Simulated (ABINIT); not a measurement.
An input for ABINIT 10.8.3 (BN (R3m)):

```
acell 3*1.0 Angstrom
rprim 
  1.251121783212 0.722335498301 3.372934403305
  -1.251121783212 0.722335498301 3.372934403305
  -0.000000000000 -1.444670996678 3.372934403289
ntypat 2
znucl 5 7
natom 2
typat 1 2
xred 
  0.999671200000 0.999671200000 0.999671200000
  0.332761800000 0.332761800000 0.332761800000
pp_dirpath "pseudos"
pseudos "B.upf, N.upf"
ecut 36
ngkpt 6 6 6
nshiftk 1
shiftk 0 0 0
kptopt 1
chksymbreak 0
istwfk *1
occopt 1
irdwfk 1
optdriver 4
nband 16
gwcalctyp 10
ecutsigx 36
symsigma 1
nkptgw 32
kptgw 
  0.0000000000 0.0000000000 0.0000000000
  0.1666666667 0.0000000000 0.0000000000
  0.3333333333 0.0000000000 0.0000000000
  0.5000000000 0.0000000000 0.0000000000
  0.1666666667 0.1666666667 0.0000000000
  0.3333333333 0.1666666667 0.0000000000
  0.5000000000 0.1666666667 0.0000000000
  -0.3333333333 0.1666666667 0.0000000000
  -0.1666666667 0.1666666667 0.0000000000
  0.3333333333 0.3333333333 0.0000000000
  0.5000000000 0.3333333333 0.0000000000
  -0.3333333333 0.3333333333 0.0000000000
  0.5000000000 0.5000000000 0.0000000000
  0.1666666667 0.1666666667 0.1666666667
  0.3333333333 0.1666666667 0.1666666667
  0.5000000000 0.1666666667 0.1666666667
  -0.3333333333 0.1666666667 0.1666666667
  -0.1666666667 0.1666666667 0.1666666667
  0.3333333333 0.3333333333 0.1666666667
  0.5000000000 0.3333333333 0.1666666667
  -0.3333333333 0.3333333333 0.1666666667
  -0.1666666667 0.3333333333 0.1666666667
  0.5000000000 0.5000000000 0.1666666667
  -0.3333333333 0.5000000000 0.1666666667
  -0.1666666667 0.5000000000 0.1666666667
  -0.3333333333 -0.3333333333 0.1666666667
  0.3333333333 0.3333333333 0.3333333333
  0.5000000000 0.3333333333 0.3333333333
  -0.3333333333 0.3333333333 0.3333333333
  0.5000000000 0.5000000000 0.3333333333
  -0.3333333333 0.5000000000 0.3333333333
  0.5000000000 0.5000000000 0.5000000000
bdgw 
  1 8
  1 8
  1 8
  1 8
  1 8
  1 8
  1 8
  1 8
  1 8
  1 8
  1 8
  1 8
  1 8
  1 8
  1 8
  1 8
  1 8
  1 8
  1 8
  1 8
  1 8
  1 8
  1 8
  1 8
  1 8
  1 8
  1 8
  1 8
  1 8
  1 8
  1 8
  1 8
ecuteps 3.9
irdscr 1
ppmodel 1
irdqps 1
indata_prefix "in"
outdata_prefix "out"
tmpdata_prefix "tmp"
```

```sh
OMP_NUM_THREADS=1 mpirun -n 4 abinit run.abi > log
```

Q: How long will it take on 4 MPI ranks of Arm Neoverse V2, shared host, and how much memory?

It took 50 s; on shared hardware allow 25 s to 1.7 min. Peak host memory was 1.5 GiB.

[Paths, hosts, dates, memory and timing lines, banners, echoed tables and standing remarks are left out of the program output.]

[Logs are printed without paths, hosts, clocks, repeated set-up lines and the standing remarks that a program may print on its own settings, such as how far it seeks lower states.]

[Runs of the session that timed out or met a known fault of the program may be left out.]

[Hosts, paths, dates, database ids (printed as entryN), source tags and the programs' standing remarks are cut or masked in the printed files.]

[G0W0 gaps are taken among the corrected bands and points alone; a level outside them can change the order at an edge.]

[Where the unnamed code stands beside ABINIT at settings called matched, ABINIT's density can come from a denser mesh and the files from another edition; pairs whose starting gaps differed by over 0.03 eV were left out, so agreement reads better than it is.]
